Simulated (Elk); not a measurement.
# Bands of CrTe4Au in the lowest magnetic state tried

How do the spin channels of CrTe4Au fill?

Calculated with Elk 11.2.3 (patched build); PBE with U = 3.50 eV on Cr d; all-electron APW+lo, Dirac cores, scalar-relativistic bands.

## (1) Starting point

Symmetry: P2/m, No. 10, monoclinic system. The conventional cell has a = 5.608 Å, b = 4.042 Å, c = 7.573 Å, α = 90.00°, β = 91.10°, γ = 90.00°. Nearest to Cr lie 6 Te at 2.75 to 2.77 Å. Nearest to Te lie 2 Au at 2.69 Å and 1 Cr at 2.75 Å. Nearest to Te lie 2 Cr at 2.77 Å and 1 Te at 2.85 Å and 1 Au at 3.32 Å. Nearest to Au lie 6 Te at 2.69 to 3.32 Å. Farther neighbours and most contacts between anions are not listed.

The cell comes from a database of computed structures and need not be the stable phase.

## (2) Ground-state run

Bands and densities of states are read from a converged potential, so the magnetic state comes first.

This is the lowest of the starts that converged (ferro +).

The last three numbers of an atom's line are a seed field in its sphere. It points against the wanted moment and shrinks by the factor reducebf each loop.

Contents of elk.in:

```
tasks
  0

xctype
  20

rgkmax
  7.0

nempty
  8

swidth
  0.001837

reducebf
  0.6

epsengy
  1e-05

maxscl
  100

lmaxi
  3

lmaxo
  10

lmaxapw
  10

spinpol
  .true.

sppath
  './'

avec
  10.59739357224 0.00000000000 0.00000000000
  0.00000000000 7.63759800446 0.00000000000
  -0.27377946615 0.00000000000 14.30840784579

atoms
  3
  'Cr.in'
  1
  0.0000000000 0.5000000000 0.5000000000   0.000000 0.000000 -0.300000
  'Te.in'
  4
  0.7851446900 0.5000000000 0.1699953700   0.000000 0.000000 0.000000
  0.7026852700 0.0000000000 0.6160597400   0.000000 0.000000 0.000000
  0.2148553100 0.5000000000 0.8300046300   0.000000 0.000000 0.000000
  0.2973147300 0.0000000000 0.3839402600   0.000000 0.000000 0.000000
  'Au.in'
  1
  0.0000000000 0.0000000000 0.0000000000   0.000000 0.000000 0.000000

ngridk
  6 6 6

dft+u
  1 1
  1 2 0.128623 0.000000
```

Launch:

```
OMP_NUM_THREADS=16 elk
```

Numbers of over 12 decimals in the logs are rounded to 6 here.

The log of the run:

```text
Warning(init1): few empty states an atom for a second variation :    8.000000000
 they are its basis, with spin, DFT+U, afieldc (12 by default), in Hartree-Fock and RDMFT; 30 and more for pressures
Warning(gndstate): core states of species 2 leak from the muffin-tin :   0.1052281393E-02
Warning(gndstate): core states of species 3 leak from the muffin-tin :   0.2685473576E-03

--- INFO.OUT ---
┌─────────────────────────┐
│ Elk code version 11.2.3 │
└─────────────────────────┘

All units are atomic (Hartree, Bohr, etc.)

┌─────────────────────────────────────────────────┐
│ Ground-state run starting from atomic densities │
└─────────────────────────────────────────────────┘

Lattice vectors :
   10.59739357       0.000000000       0.000000000
   0.000000000       7.637598004       0.000000000
 -0.2737794661       0.000000000       14.30840785

Species : 1 (Cr)
 parameters loaded from : Cr.in
 name : chromium
 nuclear charge    :   -24.00000000
 electronic charge :    24.00000000
 atomic mass :    94783.09202
 muffin-tin radius :    2.400000000
 number of radial points in muffin-tin :    993
 inner part over the whole radius :   0.9857795597E-02
 number on inner part of muffin-tin    :    699
 approximate nuclear radius :   0.6987106690E-04
 number of mesh points to nuclear radius :    328
 atomic positions (lattice), magnetic fields (Cartesian) :
  1 :   0.00000000  0.00000000  0.00000000    0.00000000  0.00000000 -0.30000000

Species : 2 (Te)
 parameters loaded from : Te.in
 name : tellurium
 nuclear charge    :   -52.00000000
 electronic charge :    52.00000000
 atomic mass :    232600.5708
 muffin-tin radius :    2.426190076
 number of radial points in muffin-tin :   1193
 inner part over the whole radius :   0.9922791185E-02
 number on inner part of muffin-tin    :    849
 approximate nuclear radius :   0.8944870508E-04
 number of mesh points to nuclear radius :    432
 atomic positions (lattice), magnetic fields (Cartesian) :
  1 :  -0.21485531  0.00000000 -0.33000463    0.00000000  0.00000000  0.00000000
  2 :  -0.29731473  0.50000000  0.11605974    0.00000000  0.00000000  0.00000000
  3 :   0.21485531  0.00000000  0.33000463    0.00000000  0.00000000  0.00000000
  4 :   0.29731473  0.50000000 -0.11605974    0.00000000  0.00000000  0.00000000

Species : 3 (Au)
 parameters loaded from : Au.in
 name : gold
 nuclear charge    :   -79.00000000
 electronic charge :    79.00000000
 atomic mass :    359048.0562
 muffin-tin radius :    2.612820082
 number of radial points in muffin-tin :   1393
 inner part over the whole radius :   0.9890888780E-02
 number on inner part of muffin-tin    :    998
 approximate nuclear radius :   0.1033733540E-03
 number of mesh points to nuclear radius :    526
 atomic positions (lattice), magnetic fields (Cartesian) :
  1 :   0.00000000  0.50000000  0.50000000    0.00000000  0.00000000  0.00000000

Total number of atoms per unit cell :    6
Total muffin-tin volume :    371.9116229
 ratio of muffin-tin to unit cell volume :   0.3211386523

Spin treatment :
 spin-polarised
 global magnetic field (Cartesian) :    0.000000000       0.000000000       0.000000000
 collinear magnetisation in z-direction

Number of Bravais lattice symmetries :    4
Number of crystal symmetries         :    4
Crystal has inversion symmetry
Real symmetric eigensolver will be used

k-point grid :      6     6     6
k-point offset :    0.000000000       0.000000000       0.000000000
k-point set is reduced with full crystal symmetry group
Total number of k-points :       80

Muffin-tin radius times maximum |G+k| :    7.000000000
 using average radius
Maximum |G+k| for APW functions       :    2.853729954
Maximum (1/2)|G+k|²                   :    4.071887325
Maximum |G| for potential and density :    12.00000000
Constant for pseudocharge density :    8
 order of it for each species :   15  15  15
 order of it for pair densities of each species (exact exchange by exxq0 0: 19) :    9   9  11
Radial integration step length :    1

G-vector grid sizes :     42    30    56
Number of G-vectors :    33801

Maximum angular momentum used for
 APW functions            :   10
 outer part of muffin-tin :   10
 inner part of muffin-tin :    3

Number of empty states         :     48
Total number of valence states :    206
Total number of core states    :    202

Third-order local-orbitals added for an l without core states : T
Total number of local-orbitals :    121

Exchange-correlation functional :     20     0     0
 Perdew-Burke-Ernzerhof, Phys. Rev. Lett. 77, 3865 (1996)
 gradient requirement :    1
 generalised gradient approximation (GGA)

DFT+U calculation
 fully localised limit (FLL)
 see Phys. Rev. B 52, R5467 (1995)
 species : 1 (Cr), l = 2, U =   0.12862300, J =   0.00000000

Smearing type :    3
 Fermi-Dirac
Smearing width :   0.1837000000E-02
Effective electronic temperature (K) :    580.0787206

Mixing type :    3
 Broyden mixing, J. Phys. A: Math. Gen. 17, L317 (1984)

Kohn-Sham potential initialised from atomic data

┌──────────────────────────────┐
│ Self-consistent loop started │
└──────────────────────────────┘

┌─────────────────┐
│ Loop number : 1 │
└─────────────────┘

Energies :
 Fermi                       :     0.126014
 sum of occupied eigenvalues :     -28877.357900078
 electron kinetic            :      51687.262924363
 core electron kinetic       :      50048.565332330
 Coulomb                     :     -97857.073679168
 Coulomb potential           :     -79114.405459022
 nuclear-nuclear             :     -3959.4154704879
 electron-nuclear            :     -108752.38008558
 Hartree                     :      14854.721876898
 Madelung                    :     -58299.870949657
 xc potential                :     -1450.1348605480
 xc effective B-field        :    -0.79097274925165E-01
 external B-field            :      0.000000
 exchange                    :     -1100.5141107054
 correlation                 :     -17.190463462812
 DFT+U                       :     0.83489363520665E-01
 electron entropic           :    -0.15890907147052E-02
 total energy                :     -47287.433428700
 (external B-field energy excluded from total)

Density of states at Fermi energy :    148.0856844
 (states/Hartree/unit cell)

Estimated indirect band gap :   0.2376748983E-03
 from k-point 5 to k-point 25
Estimated direct band gap   :   0.1850542743E-02
 at k-point 34

Charges :
 core                        :    202.0000000
 valence                     :    109.0000000
 interstitial                :    14.04669369
 muffin-tins (core leakage)
  species : 1 (Cr)
   atom 1                    :    21.43695867     ( -0.2234881116E-06)
  species : 2 (Te)
   atom 1                    :    49.53464780     (  0.1071223138E-02)
   atom 2                    :    49.53306446     (  0.1071534163E-02)
   atom 3                    :    49.53464780     (  0.1071223138E-02)
   atom 4                    :    49.53306446     (  0.1071534163E-02)
  species : 3 (Au)
   atom 1                    :    77.38092311     (  0.2954578795E-03)
 total in muffin-tins        :    296.9533063
 total calculated charge     :    310.9954207
 total charge                :    311.0000000
 error                       :   0.4579349731E-02

Moments :
 interstitial                :   0.2661145755
 muffin-tins
  species : 1 (Cr)
   atom 1                    :    1.906264048
  species : 2 (Te)
   atom 1                    :  -0.1230730137E-01
   atom 2                    :  -0.2918573858E-01
   atom 3                    :  -0.1230730137E-01
   atom 4                    :  -0.2918573858E-01
  species : 3 (Au)
   atom 1                    :   0.2016950893E-01
 total in muffin-tins        :    1.843447477
 total moment                :    2.109562052

[... earlier loops left out ...]

┌──────────────────┐
│ Loop number : 31 │
└──────────────────┘

Energies :
 Fermi                       :     0.216172
 sum of occupied eigenvalues :     -28852.911155015
 electron kinetic            :      51702.490818207
 core electron kinetic       :      50047.021431441
 Coulomb                     :     -97869.920675360
 Coulomb potential           :     -79093.759911367
 nuclear-nuclear             :     -3959.4154704879
 electron-nuclear            :     -108798.99859245
 Hartree                     :      14888.493387577
 Madelung                    :     -58323.040719677
 xc potential                :     -1461.4172960896
 xc effective B-field        :    -0.224766
 external B-field            :      0.000000
 exchange                    :     -1101.9060352433
 correlation                 :     -17.187941917778
 DFT+U                       :     0.185419
 electron entropic           :    -0.29667365360280E-03
 total energy                :     -47286.338711670
 (external B-field energy excluded from total)

Density of states at Fermi energy :    26.20767358
 (states/Hartree/unit cell)

Estimated indirect band gap :   0.4421273651E-03
 from k-point 13 to k-point 29
Estimated direct band gap   :   0.3877653475E-02
 at k-point 72

Charges :
 core                        :    202.0000000
 valence                     :    109.0000000
 interstitial                :    12.97309269
 muffin-tins (core leakage)
  species : 1 (Cr)
   atom 1                    :    22.56733026     ( -0.2234884242E-06)
  species : 2 (Te)
   atom 1                    :    49.40920578     (  0.1051805516E-02)
   atom 2                    :    49.40934496     (  0.1052281393E-02)
   atom 3                    :    49.40920578     (  0.1051805516E-02)
   atom 4                    :    49.40934496     (  0.1052281393E-02)
  species : 3 (Au)
   atom 1                    :    77.82247559     (  0.2685473576E-03)
 total in muffin-tins        :    298.0269073
 total calculated charge     :    310.9955254
 total charge                :    311.0000000
 error                       :   0.4474647498E-02

Moments :
 interstitial                :   0.6609167625E-01
 muffin-tins
  species : 1 (Cr)
   atom 1                    :    3.370084767
  species : 2 (Te)
   atom 1                    :  -0.6444017725E-01
   atom 2                    :  -0.1318872279
   atom 3                    :  -0.6444017725E-01
   atom 4                    :  -0.1318872279
  species : 3 (Au)
   atom 1                    :   0.4227555629E-02
 total in muffin-tins        :    2.981657512
 total moment                :    3.047749188

┌──────────────────────────────┐
│ Self-consistent loop stopped │
└──────────────────────────────┘

Warning : core states of species 2 leak from the muffin-tin :   0.1052281393E-02

Warning : core states of species 3 leak from the muffin-tin :   0.2685473576E-03

Wrote STATE.OUT
```

Wall time 28 min (16 threads of Arm Neoverse V2, shared host); peak memory 4.1 GiB.

Spin moment in the muffin-tin sphere by atom:

| atom | spin moment in the muffin-tin sphere (μB) |
| --- | --- |
| Cr1 | 3.37 |
| Te2 | -0.06 |
| Te3 | -0.13 |
| Te4 | -0.06 |
| Te5 | -0.13 |
| Au6 | 0.00 |

Numbers from this step:

```yaml
density_of_states_at_the_fermi_level: 0.9631 states/eV/cell
moment_between_the_spheres: 0.06609 μB
magnetization: 3.048 μB
final_state: ferromagnetic
```

## (3) Levels along a path and on the mesh

The potential is kept. Point names follow a standard table for this cell's lattice and can differ from other conventions. The density of states is interpolated from the levels on the mesh (so its value at the Fermi level can differ from the smeared one of the ground-state run), and the bands are solved anew along a path of special points.

elk.in: that of step 2 with these lines changed.

```diff
@@ -1,3 +1,7 @@
 tasks
-  0
+  10
+  20
+  15
+  33
+  73
 
@@ -48,3 +52,3 @@
   1
-  0.0000000000 0.5000000000 0.5000000000   0.000000 0.000000 -0.300000
+  0.0000000000 0.5000000000 0.5000000000   0.000000 0.000000 -0.000300
   'Te.in'
@@ -65 +69,22 @@
   1 2 0.128623 0.000000
+
+wplot
+  300 60 1
+  -0.35000 0.25000
+
+plot1d
+  7 84
+  0.00000000 0.00000000 0.00000000
+  0.00000000 0.50000000 0.00000000
+  0.00000000 0.50000000 0.50000000
+  0.00000000 0.00000000 0.50000000
+  0.00000000 0.00000000 0.00000000
+  -0.50000000 0.00000000 0.50000000
+  -0.50000000 0.50000000 0.50000000
+
+plot3d
+  0 0 0
+  1 0 0
+  0 1 0
+  0 0 1
+  29 21 38
```

Launch:

```
OMP_NUM_THREADS=16 elk
```

The log of the run:

```text
┌─────────────────────────────────┐
│ Elk code version 11.2.3 started │
└─────────────────────────────────┘

Info(readinput): the functional depends on the density's gradient
 muffin-tin radial points multiplied by    2.00000
 (not where nrmtscf is given)

┌───────────────────┐
│ Current task : 10 │
└───────────────────┘
Info(checkmt): changed muffin-tin radius of species 2 (Te) from   2.6000 to   2.4262
Info(checkmt): changed muffin-tin radius of species 3 (Au) from   2.8000 to   2.6128

Info(findsymcrys): atomic basis shift (lattice) :
   0.000000000      0.5000000000      0.5000000000
See GEOMETRY.OUT for new atomic positions

Info(writedos):
 Total density of states written to TDOS.OUT

 Partial density of states written to PDOS_Sss_Aaaaa.OUT
 for all species and atoms

 Spin-quantisation axis :    0.000000000       0.000000000       1.000000000

 Eigenvalues of a random matrix symmetrised with the site
 symmetries in the Yₗₘ basis written to ELMIREP.OUT for all
 species and atoms. Degenerate eigenvalues correspond to
 irreducible representations of each site symmetry group

 Interstitial density of states written to IDOS.OUT

 Fermi energy is at zero in plots

 DOS units are states/Hartree/unit cell

┌───────────────────┐
│ Current task : 20 │
└───────────────────┘

Info(bandstr):
 Band structure plot written to BAND.OUT

 Fermi energy is at zero in plot

 Vertex location lines written to BANDLINES.OUT

┌───────────────────┐
│ Current task : 15 │
└───────────────────┘

Warning(init1): few empty states an atom for a second variation :    8.000000000
 they are its basis, with spin, DFT+U, afieldc (12 by default), in Hartree-Fock and RDMFT; 30 and more for pressures

Info(writelsj):
 muffin-tin L, S and J expectation values written to LSJ.OUT

┌───────────────────┐
│ Current task : 33 │
└───────────────────┘

Info(rhoplot): 3D density plot written to RHO3D.OUT

┌───────────────────┐
│ Current task : 73 │
└───────────────────┘

Info(vecplot):
 3D magnetisation density written to MAG3D.OUT

┌──────────────────┐
│ Elk code stopped │
└──────────────────┘
```

It took 2.2 min on 16 threads; peak memory 6.7 GiB.

Electronic bands along the path, in eV, zero at the Fermi level; # counts the bands kept:

| point | up #18 | up #19 | up #20 | up #21 | down #14 | down #15 | down #16 | down #17 |
| --- | --- | --- | --- | --- | --- | --- | --- | --- |
| Γ | -0.02 | 1.15 | 1.24 | 1.85 | -0.74 | -0.09 | 0.84 | 1.75 |
| 0.53 of the way | -1.18 | 0.25 | 0.88 | 1.15 | -1.73 | -1.22 | 0.81 | 1.06 |
| Z | -0.99 | 0.33 | 0.39 | 0.49 | -1.25 | -0.95 | -0.01 | 0.38 |
| 0.56 of the way | -1.54 | 0.21 | 0.34 | 1.33 | -1.56 | -1.20 | 0.36 | 0.50 |
| D | -1.92 | 0.22 | 0.25 | 1.82 | -1.96 | -1.43 | 0.37 | 0.63 |
| halfway | -0.86 | 0.29 | 0.56 | 1.09 | -1.17 | -0.90 | 0.03 | 1.16 |
| B | -0.88 | 0.65 | 1.59 | 1.62 | -1.03 | -0.91 | 1.52 | 1.56 |
| 0.56 of the way | -0.41 | 0.78 | 1.39 | 1.79 | -0.85 | -0.52 | 1.14 | 1.61 |
| Γ | -0.02 | 1.15 | 1.24 | 1.85 | -0.74 | -0.09 | 0.84 | 1.75 |
| 0.53 of the way | -0.71 | 0.37 | 1.33 | 1.61 | -0.78 | -0.78 | 1.00 | 1.20 |
| A | 0.21 | 0.50 | 0.84 | 1.08 | -0.53 | 0.15 | 0.71 | 1.03 |
| 0.53 of the way | -0.59 | 0.11 | 1.02 | 1.16 | -1.25 | -0.27 | 0.49 | 0.90 |
| E | -1.09 | 0.49 | 0.62 | 1.12 | -1.09 | -0.87 | 0.19 | 0.44 |

The density of states has structure finer than the step of the table below, so its rows give means over 0.5 eV, whole bins alone (the curve runs from -9.52 to 6.75 eV). Peaks (eV: height): up -5.99: 5.06, -4.73: 5.31, -4.46: 5.27, -2.50: 5.25; down -4.68: 5.28, -4.41: 4.70, 3.10: 4.85, 3.59: 4.73; Cr1 d up -2.88: 2.70, 1.31: 0.624; Cr1 d down 3.10: 3.06, 3.32: 2.58, 3.59: 2.97; Te2 p up -5.99: 0.36, -2.29: 0.277, -1.47: 0.274, 1.31: 0.301.

The density of states by energy, zero at the Fermi level; means over each step; 7 of 8 lines; values in states/eV/cell:

| energy (eV) | up | down | Cr1 d up | Cr1 d down | Te2 p up | Te2 p down | Au6 d up |
| --- | --- | --- | --- | --- | --- | --- | --- |
| -7.0 | 0 | 0 | 0 | 0 | 0 | 0 | 0 |
| -6.5 | 0.207 | 0.156 | 0.00322 | 4.1e-4 | 0.0190 | 0.0150 | 0.0453 |
| -6.0 | 2.81 | 2.75 | 0.0325 | 0.00574 | 0.206 | 0.206 | 1.30 |
| -5.5 | 1.77 | 1.57 | 0.0314 | 0.00363 | 0.0964 | 0.0920 | 0.798 |
| -5.0 | 3.55 | 3.53 | 0.0797 | 0.00812 | 0.118 | 0.118 | 1.90 |
| -4.5 | 4.52 | 4.04 | 0.194 | 0.0122 | 0.0847 | 0.0830 | 2.57 |
| -4.0 | 2.25 | 2.34 | 0.298 | 0.0214 | 0.0622 | 0.0772 | 0.613 |
| -3.5 | 3.16 | 1.62 | 0.884 | 0.0199 | 0.130 | 0.0926 | 0.414 |
| -3.0 | 4.78 | 2.38 | 2.35 | 0.0475 | 0.158 | 0.168 | 0.276 |
| -2.5 | 4.64 | 2.55 | 2.02 | 0.0714 | 0.220 | 0.215 | 0.234 |
| -2.0 | 2.71 | 2.76 | 0.634 | 0.110 | 0.234 | 0.296 | 0.137 |
| -1.5 | 2.65 | 2.54 | 0.423 | 0.153 | 0.246 | 0.270 | 0.136 |
| -1.0 | 1.87 | 2.64 | 0.210 | 0.178 | 0.208 | 0.298 | 0.0903 |
| -0.5 | 0.968 | 1.02 | 0.0751 | 0.0462 | 0.0989 | 0.0944 | 0.0290 |
| 0.0 | 0.512 | 0.154 | 0.125 | 0.00637 | 0.0437 | 0.0170 | 0.0361 |
| 0.5 | 1.95 | 1.69 | 0.509 | 0.131 | 0.162 | 0.219 | 0.140 |
| 1.0 | 2.24 | 1.67 | 0.549 | 0.137 | 0.191 | 0.151 | 0.120 |
| 1.5 | 2.35 | 0.629 | 0.427 | 0.0463 | 0.203 | 0.0426 | 0.113 |
| 2.0 | 1.07 | 0.689 | 0.130 | 0.177 | 0.0656 | 0.0305 | 0.0401 |
| 2.5 | 0.169 | 2.01 | 0.00895 | 0.870 | 0.00997 | 0.0560 | 0.00407 |
| 3.0 | 0.819 | 3.61 | 0.0326 | 2.20 | 0.0592 | 0.0491 | 0.0204 |
| 3.5 | 1.18 | 3.67 | 0.0263 | 2.30 | 0.0842 | 0.0695 | 0.0298 |
| 4.0 | 1.53 | 1.99 | 0.0259 | 0.712 | 0.0309 | 0.0724 | 0.0134 |
| 4.5 | 0.790 | 1.78 | 0.0130 | 0.334 | 0.0126 | 0.0416 | 0.00806 |
| 5.0 | 1.63 | 1.00 | 0.0251 | 0.111 | 0.0349 | 0.0172 | 0.0232 |
| 5.5 | 1.95 | 1.85 | 0.0393 | 0.150 | 0.0365 | 0.0378 | 0.0268 |
| 6.0 | 2.22 | 2.25 | 0.0335 | 0.206 | 0.0360 | 0.0379 | 0.0275 |

## (4) Summary of results

```yaml
state: ferromagnetic
largest_moment: 3.37 μB
```

Right at the Fermi level (the table gives means over its steps) the density of states is 0.20 states/eV a cell for spin up and 0.063 for spin down. Within the window shown, the centres of the Cr1 d states of the two spins lie 4.8 eV apart, a rough measure of the splitting of the spins, to which the U adds. The state is the lowest of the starts that converged; no opposed start was among them. These are Kohn–Sham levels without spin–orbit coupling.

[Logs and program files are shortened in this print: banners, set-up blocks, solver, clock and traceback lines can be left out without a mark of their own.]

[Logs are printed without paths, hosts, clocks, repeated set-up lines and the standing remarks that a program may print on its own settings, such as how far it seeks lower states.]

[Hosts, paths, dates, database ids (printed as entryN), source tags and the programs' standing remarks are cut or masked in the printed files.]

[Where a cell is said to come from a database of computed structures, the database is the Materials Project.]
